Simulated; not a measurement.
# Rb_Al (0) in a 54-atom cell of AlN (F-43m), part 2 of 2

Wanted: the geometry of Rb_Al at charge 0 in AlN (F-43m), and the states that it brings. We take a cell of 54 host atoms with 1 Al taken out and 1 Rb put in.

Plane-wave PAW DFT, r2SCAN; relaxation and single points of a defect supercell.

So far: Starting point; Relaxation, r2SCAN.

## (3) Levels and charges at this geometry

Level of this step: plane-wave PAW DFT, r2SCAN; single point of a neutral defect supercell on the structure relaxed with r2SCAN; PAW set soft_1.

The relaxed structure is kept and the sampling changed to a 2×2×2 shifted mesh. This run also reports how far each state near the gap is spread.

The sampling is now a 2×2×2 shifted mesh.

q0.point/input.yaml reads:

```yaml
crystal:
  checkpoint: "../q0.relax_smeared.run"
  host: checkpoint
basis:
  ecutwfc: 500
  xc_grid: 2
hamiltonian:
  xc: r2scan
  pseudopotentials: { kind: paw, paw: { folder: soft_1 } }
kpoints:
  mp_grid: { grid: [2, 2, 2], shift: [0.5, 0.5, 0.5] }
scf:
  occupations: { method: fermi_dirac, width: 0.01 }
  max_iter: 80
output:
  forces: true
  eigenvalues: true
  charged_corrections:
    epsilon: 4.64
    static_epsilon: 8.51
    defect_position: [0.333333, 0.666667, 0.666667]
  eigenstates: { localisation: true }
  populations: true
  band_densities: [{ bands: [v1, v1] }, { bands: [c1, c1] }]
  write_density: true
  write_potential: true
  volumetric_format: npy
  elf: true
checkpoint:
  read: "../q0.relax_smeared.run"
  write: "../q0.point.run"
  compress: false
  write_wavefunctions: false
  write_every: 100000
```

The run is started by

```sh
> dft run input.yaml --threads 4 --pin off --max-ram 7536MiB --backend cpu --events-out ev --progress --plain --runs-dir out
```

Numbers of over 12 decimals in the logs are rounded to 6 here.

Log:

```text
[...]
crystal.checkpoint: the structure is that of <dir>, a `relax` run, at its step 10: its result, under r2scan at a charge of 0 e; 54 atoms read, 0 with a starting moment; crystal.structure_sha256 for this input is
[...]
Crystal: 54 atoms, lattice volume = 563.102 Å³
Basis set: ecut = 500 eV, 14331 PW (Γ), exchange–correlation on 144×144×144 points (8 copies of the dense FFT grid, shifted against one another)
Bands: 165, of which v1, the nominal top of the filled ones, is band 111 counted from 1 (110 counted from 0)
Symmetry: 1 space group operations
[...]
k-points: 4 of 8 (time reversal used)
[...]
Stability of the state it starts from, as read at its close in the unpolarized treatment: not read negative (Ritz values of 1 − χ₀K, real part plus size of imaginary part, from 1.0 to 1.4, by its mixing steps under no symmetry)
[...]
SCF iter  10: F=-27793.408622 eV  HF=-27793.408622 eV  |F-HF|=3.74e-9  |Δ(HF+E_count)|=   4.39e-9  Δρ=1.90e-6  dr2=1.81e-8  dr2_τ=2.48e-9  ethr=4.50e-11  ⟨swp⟩=18.2  Hψ=5917  notcnv=0
SCF 1 converged in 10 iterations: F = -27793.408622 eV  dr2 = 1.81e-8
[...]
SCF converged after 10 iterations
Free energy (F): -27793.408622 eV
[...]
Internal energy: -27793.408622 eV  (E = F + TS)
E sigma→0 (E₀):  -27793.408622 eV
Fermi energy:    8.301833 eV
[...]
--- Forces (eV/Å), atoms counted from 1 ---
  atom   1  Al     0.11916836     0.05227689     0.05286003
  atom   2  N     -0.06469332    -0.10236629    -0.10433025
  [... 2 atoms left out ...]
  atom   5  Al     0.07826604    -0.06557291     0.23365272
  [... 7 atoms left out ...]
  atom  13  Al     0.07680376     0.22993200    -0.06631726
  [... 4 atoms left out ...]
  atom  18  N      0.09468609    -0.04450747    -0.04396014
  [... 4 atoms left out ...]
  atom  23  Al     0.10029070    -0.16725315     0.16990938
  [... 6 atoms left out ...]
  atom  30  N     -0.64004317    -0.52427707     0.55975636
  atom  31  Al     0.09877309     0.16891818    -0.16745753
  [... 2 atoms left out ...]
  atom  34  N     -0.63792055     0.55348613    -0.51840141
  atom  35  Rb     0.42764811     0.02291607     0.01156131
  atom  36  N      0.02717468    -0.09253836    -0.09205445
  [... 16 atoms left out ...]
  atom  53  Al    -0.14669525     0.14513298     0.14386658
  [... 1 atom left out ...]
  max |Σ_I F_I| component: 8.01e-3 eV/Å
--- Band table (eV) ---
[...]
[... further k-points left out ...]
--- Löwdin populations: 54 sites ---
  site symbol       q [e]
     0     Al      1.8914
     1      N      6.0438
  [... 2 atoms left out ...]
     4     Al      1.9053
  [... 7 atoms left out ...]
    12     Al      1.9053
  [... 4 atoms left out ...]
    17      N      6.1316
  [... 4 atoms left out ...]
    22     Al      1.9040
  [... 6 atoms left out ...]
    29      N      5.9025
    30     Al      1.9040
  [... 2 atoms left out ...]
    33      N      5.9033
    34     Rb      7.7283
    35      N      6.1277
  [... 16 atoms left out ...]
    52     Al      1.9113
  [... 1 atom left out ...]
  spilling = 0.008419 (of n_electrons = 222.000000)
--- Band densities, each state counted as filled ---
  window                                       electrons  max residual (eV)  cut levels
  bands: [v1, v1]                               2.000000             3.3e-9           0
  bands: [c1, c1]                               2.000000             1.2e-4           0
```

Run time: 42 s. Hardware: 4 threads of Arm Neoverse V2, shared host; peak memory 2.5 GiB.

Under r2SCAN at a 2×2×2 shifted mesh the largest force component on this structure is 0.64 eV/Å, so it isn't at rest in these settings.

States next to the filling edge at the first k-point, on the run's own zero (eigenstates.tsv). The participation number counts the atoms that a state is spread over, of 54; bands count from 0.

| spin | band | energy (eV) | occupation | participation | largest share on | share |
| --- | --- | --- | --- | --- | --- | --- |
| both | 105 | 6.679 | 2.00 | 27.7 | N18 | 0.07 |
| both | 106 | 6.711 | 2.00 | 19.8 | N18 | 0.14 |
| both | 107 | 6.825 | 2.00 | 16.4 | N36 | 0.16 |
| both | 108 | 6.865 | 2.00 | 25.2 | N36 | 0.10 |
| both | 109 | 7.791 | 2.00 | 6.2 | N36 | 0.28 |
| both | 110 | 7.991 | 2.00 | 4.5 | N18 | 0.33 |
| both | 111 | 9.048 | 0.00 | 4.4 | N30 | 0.31 |
| both | 112 | 11.996 | 0.00 | 41.0 | Al25 | 0.05 |
| both | 113 | 12.139 | 0.00 | 46.5 | Al9 | 0.04 |
| both | 114 | 12.150 | 0.00 | 47.0 | Al9 | 0.04 |
| both | 115 | 12.303 | 0.00 | 50.7 | N38 | 0.03 |

Under r2SCAN at the first k-point of a 2×2×2 shifted mesh, the highest filled state is spread over 4 of 54 atoms, and the lowest empty one, 1.06 eV above it, is spread over 4 of 54 atoms.

Löwdin populations of the atoms near the centre, and their excess over far atoms of the same element, which can also hold differences between inequivalent host sites (the log counts sites from 0):

| atom | distance from the centre (Å) | electrons | excess |
| --- | --- | --- | --- |
| Rb35 | 0.58 | 7.728 | - |
| N18 | 2.08 | 6.132 | 0.085 |
| N36 | 2.09 | 6.128 | 0.081 |
| N30 | 2.42 | 5.902 | -0.144 |
| N34 | 2.43 | 5.903 | -0.143 |
| Al23 | 3.05 | 1.904 | 0.022 |
| Al31 | 3.06 | 1.904 | 0.021 |
| Al13 | 3.06 | 1.905 | 0.023 |

Smooth density of the highest filled band in the ac plane at fractional y = 0.667, through the centre, with atoms of Al and Rb within 0.45 Å of it.

Values in units of 1e-2 Å⁻³, 13 rows by 16 columns, each cell a mean:
```
0.1 0.3 0.2 0.1 0.2 0.2 0.2 0.3 0.1 0.1 0.1 0.0 0.1 0.0 0.1 0.4
1.0 1.1 1.8 0.6 0.6 1.6 1.0 1.2 1.1 0.2 0.3 0.2 0.3 0.2 0.3 1.6
1.5 3.7 8.9 2.7 0.5 2.5 7.3 3.8 1.4 0.7 0.4 1.4 0.7 1.4 0.4 1.1
0.3 1.6 8.0 4.3 0.6 1.0 3.9 6.4 1.6 0.3 0.1 1.1 0.9 0.9 1.1 0.2
0.0 0.3 1.3 1.2 0.6 2.7 1.3 1.0 1.0 0.3 0.1 0.1 0.3 0.1 0.3 0.1
0.0 0.0 0.1 0.1 0.5 1.5 0.9 1.1 0.3 0.1 0.0 0.0 0.0 0.0 0.0 0.0
0.0 0.0 0.0 0.0 0.1 0.4 0.3 0.4 0.3 0.1 0.0 0.0 0.0 0.0 0.0 0.0
0.0 0.0 0.0 0.0 0.0 0.1 0.3 0.5 0.3 0.1 0.0 0.0 0.0 0.0 0.0 0.0
0.0 0.0 0.0 0.0 0.0 0.0 0.1 0.1 0.1 0.1 0.0 0.0 0.0 0.0 0.0 0.0
0.0 0.0 0.0 0.0 0.0 0.0 0.2 0.1 0.0 0.0 0.2 0.2 0.0 0.0 0.0 0.0
0.0 0.0 0.0 0.0 0.0 0.0 0.2 0.4 0.2 0.0 0.3 0.6 0.2 0.0 0.0 0.0
0.0 0.1 0.1 0.0 0.0 0.2 0.4 0.3 0.1 0.0 0.1 0.2 0.2 0.5 0.3 0.0
0.0 0.0 0.1 0.0 0.0 0.1 0.3 0.4 0.1 0.0 0.0 0.0 0.1 0.5 0.3 0.1
```
Columns run along a (9.3 Å), rows up along c (9.3 Å). Atoms in or near the plane, at fractional coordinates: Al at (0.00, 0.99), Al at (0.00, 0.33), Al at (0.00, 0.67), Al at (0.33, 0.99), Al at (0.33, 0.32), Rb at (0.38, 0.62), Al at (0.67, 0.00), Al at (0.68, 0.32), Al at (0.66, 0.67).

Smooth density of the lowest empty band in the ac plane at fractional y = 0.667, through the centre, with atoms of Al and Rb within 0.45 Å of it.

Ten steps, logarithmic in the rise over the least value, from '0' (0.00 Å⁻³) to '9' (0.17 Å⁻³), each cell a mean:
```
00000000000111000000001110
00000000000000000000000000
11000000001110000000000001
11111111122211100000000001
11232222223321110000000001
00344333333441000000000000
00233334443342100000000000
00122212331122100000000000
00011114676411100000000000
00000015899741000000000000
00000003689852000000000000
00000000245531000000000000
00000001234443210000000000
00000001245665421000000000
00000000124565421000000000
00000000001122110000000000
00000000000011100000000000
00000000010012210001000000
00000000012100110012100000
00000000012320000123200000
00000000001221000022100000
00000000012211000001122100
00000000013321000000133210
00000000001222000000022210
```
Columns run along a (9.3 Å), rows up along c (9.3 Å). Atoms in or near the plane, at fractional coordinates: Al at (0.00, 0.99), Al at (0.00, 0.33), Al at (0.00, 0.67), Al at (0.33, 0.99), Al at (0.33, 0.32), Rb at (0.38, 0.62), Al at (0.67, 0.00), Al at (0.68, 0.32), Al at (0.66, 0.67).

ELF in the ac plane at fractional y = 0.667, through the centre, with atoms of Al and Rb within 0.45 Å of it. It is the smooth field of the valence electrons, not physical close to the nuclei.

Ten even steps from '_' (0.02) to '@' (0.83), each cell a mean:
```
______--==++--________..--====::________::====--..__
::::::............::::--::........::::::..........::
%%@@%%**--____::++%%@@%%**--..__--##%%@@##==..__::**
%%@@@@@@**..__..++%%@@@@@@##==..--##@@@@@@%%==..::**
%%@@@@@@%%::____..**@@@@@@@@##::::##@@@@@@@@%%==::++
##@@@@@@%%::..::::::++%%@@@@@@==__==@@@@@@@@@@##..::
::##@@@@##::--##%%**--==##@@@@==____++@@@@@@@@%%::__
....++##++..++@@@@@@%%----**##--__..__==%%%%%%##::__
____..--::__++@@%%**%%%%==..--::________--++++==..__
------::..__--@@@@****@@%%::__....::----::..........
##@@%%**--____++@@@@%%@@@@==____--##%%%%##==..__..==
%%@@@@@@##--__..--**####**--____==##@@@@@@##==....==
%%@@@@@@@@##--__....::::::....__--##@@@@@@@@%%==..==
**@@@@@@@@@@++....--========--....++%%@@@@@@@@##....
..**@@@@@@@@**____::**%%%%%%##--__..++%%@@@@@@%%..__
__..++%%%%%%++______--##%%%%%%==______==%%%%%%##..__
____..--==++--________--++****==________::++++==..__
------::..................::::....................::
%%@@%%**--..__::++%%%%##==..____::++%%%%##==..__..==
%%@@@@@@##--..::**@@@@@@%%++::__--##@@@@@@%%==....++
%%@@@@@@@@##::::++%%@@@@@@%%++..::##@@@@@@@@%%==..==
**@@@@@@@@@@++..--%%@@@@@@@@%%--..++@@@@@@@@@@##::..
..##@@@@@@@@**____--%%@@@@@@@@==____++@@@@@@@@%%::__
__..**%%%%%%++______--##%%%%%%==__..__==%%%%%%##::__
```
Columns run along a (9.3 Å), rows up along c (9.3 Å). Atoms in or near the plane, at fractional coordinates: Al at (0.00, 0.99), Al at (0.00, 0.33), Al at (0.00, 0.67), Al at (0.33, 0.99), Al at (0.33, 0.32), Rb at (0.38, 0.62), Al at (0.67, 0.00), Al at (0.68, 0.32), Al at (0.66, 0.67).

From the caveats of place-levels on the r2SCAN run of this state at a 2×2×2 shifted mesh, each cut to its opening words:

- charge 0: its alignment with the host at atomic sites is doubtful: the mean over the far sites moves by +0.2150 eV from their farther parts to their nearer, more than [...]

## (4) Outcome

```
charge                                                                 : 0
total moment                                                           : none, the run has no spin polarisation
energy over the lowest state of this charge, uncorrected               : 0.57 eV
energy gained in the first finished relaxation of this state as set up : 8.70 eV, from the randomly displaced start
largest displacement from the ideal sites                              : 0.58 Å
neighbours of Rb35                                                     : N 2.18, N 2.18, N 2.46, N 2.47, Al 2.83, Al 2.83, Al 2.84, Al 2.84 Å
move of Rb35 off its site                                              : 0.58 Å
highest filled state at the first k-point                              : spread over 4 of 54 atoms
lowest empty state at the first k-point                                : 1.06 eV above it, spread over 4 of 54 atoms
```

In words: At charge 0 the cell relaxes by 8.70 eV from its start (a figure that depends in part on that start) in its first finished relaxation; after the last one (r2SCAN) atoms stand up to 0.58 Å from the ideal sites; at the first k-point the highest filled state is spread over 4 of 54 atoms and the lowest empty one lies 1.06 eV above it. place-levels (r2SCAN) holds charge 0 at 2 μB (lowest) and 0 μB (0.57 eV over the lowest), and puts (+1/0) at 1.38 eV and (0/−1) at 2.05 eV above the valence top, with a gap of 3.92 eV. Another run of this charge, with another spin or start, lies 0.57 eV lower under r2SCAN at a 2×2×2 shifted mesh, so this is not the ground state. The energy fell by 8.703 eV from the randomly displaced start; against the sites as typed, Rb35 ends farthest off, by 0.58 Å, once the mean shift is taken out. Fixed occupations did not converge here, and a width of 0.01 eV did. Limits: r2SCAN makes the gap too small and tends to spread out bound carriers; force components of up to 0.64 eV/Å remain in a run at the final settings.

[Logs are printed without paths, hosts, clocks, repeated set-up lines and the standing remarks that a program may print on its own settings, such as how far it seeks lower states.]

[Hosts, paths, dates, database ids (printed as entryN), source tags and the programs' standing remarks are cut or masked in the printed files.]

[A defect's name tells the site on which it was built; relaxed atoms can leave that site.]

[For some hosts the program warned that the k-mesh of the response run may be too coarse for force constants and the static dielectric constant; such warnings are not shown here.]
